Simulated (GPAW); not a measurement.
An input for GPAW 26.7.0 (NaF (Villiaumite)):

```python
import json
import numpy as np
from gpaw.mpi import world
from gpaw.response.g0w0 import G0W0

gw = G0W0('full.gpw',
    filename='gw',
    kpts=[0],
    bands=(5, 9),
    ecut=125,
    nbands=79,
    integrate_gamma='WS',
    ppa=True)
gw.calculate()
res = {mode: {k: v for k, v in r.items() if k != 'sigma_eskwn'}
       for mode, r in gw.all_results.items()}

if world.rank == 0:
    with open('result.json', 'w') as f:
        json.dump(res, f, default=lambda x: x.tolist())
```

```sh
mpirun -n 4 gpaw python run.py
```

The stored states that it reads are on a 6×6×6 mesh. It takes space group Fm-3m (No. 225, cubic). Conventional cell: a = 4.640 Å, b = 4.640 Å, c = 4.640 Å, α = 90.00°, β = 90.00°, γ = 90.00°. Nearest to Na lie 6 F at 2.32 Å. F has 6 Na at 2.32 Å nearest. Farther neighbours and most contacts between anions are not listed.

**Question.** How long will it take on 4 MPI ranks of Arm Neoverse V1, shared host, and how much memory?

It took 32 s; on shared hardware allow 16 s to 63 s. Peak host memory was 0.92 GiB.

The screening grows as filled bands × empty bands × pairs of k points, times the square of the screening basis for the matrix.

[Paths, hosts, dates, memory and timing lines, banners, echoed tables and standing remarks are left out of the program output.]

[Logs are printed without paths, hosts, clocks, repeated set-up lines and the standing remarks that a program may print on its own settings, such as how far it seeks lower states.]

[Runs of the session that timed out or met a known fault of the program may be left out.]

[Hosts, paths, dates, database ids (printed as entryN), source tags and the programs' standing remarks are cut or masked in the printed files.]
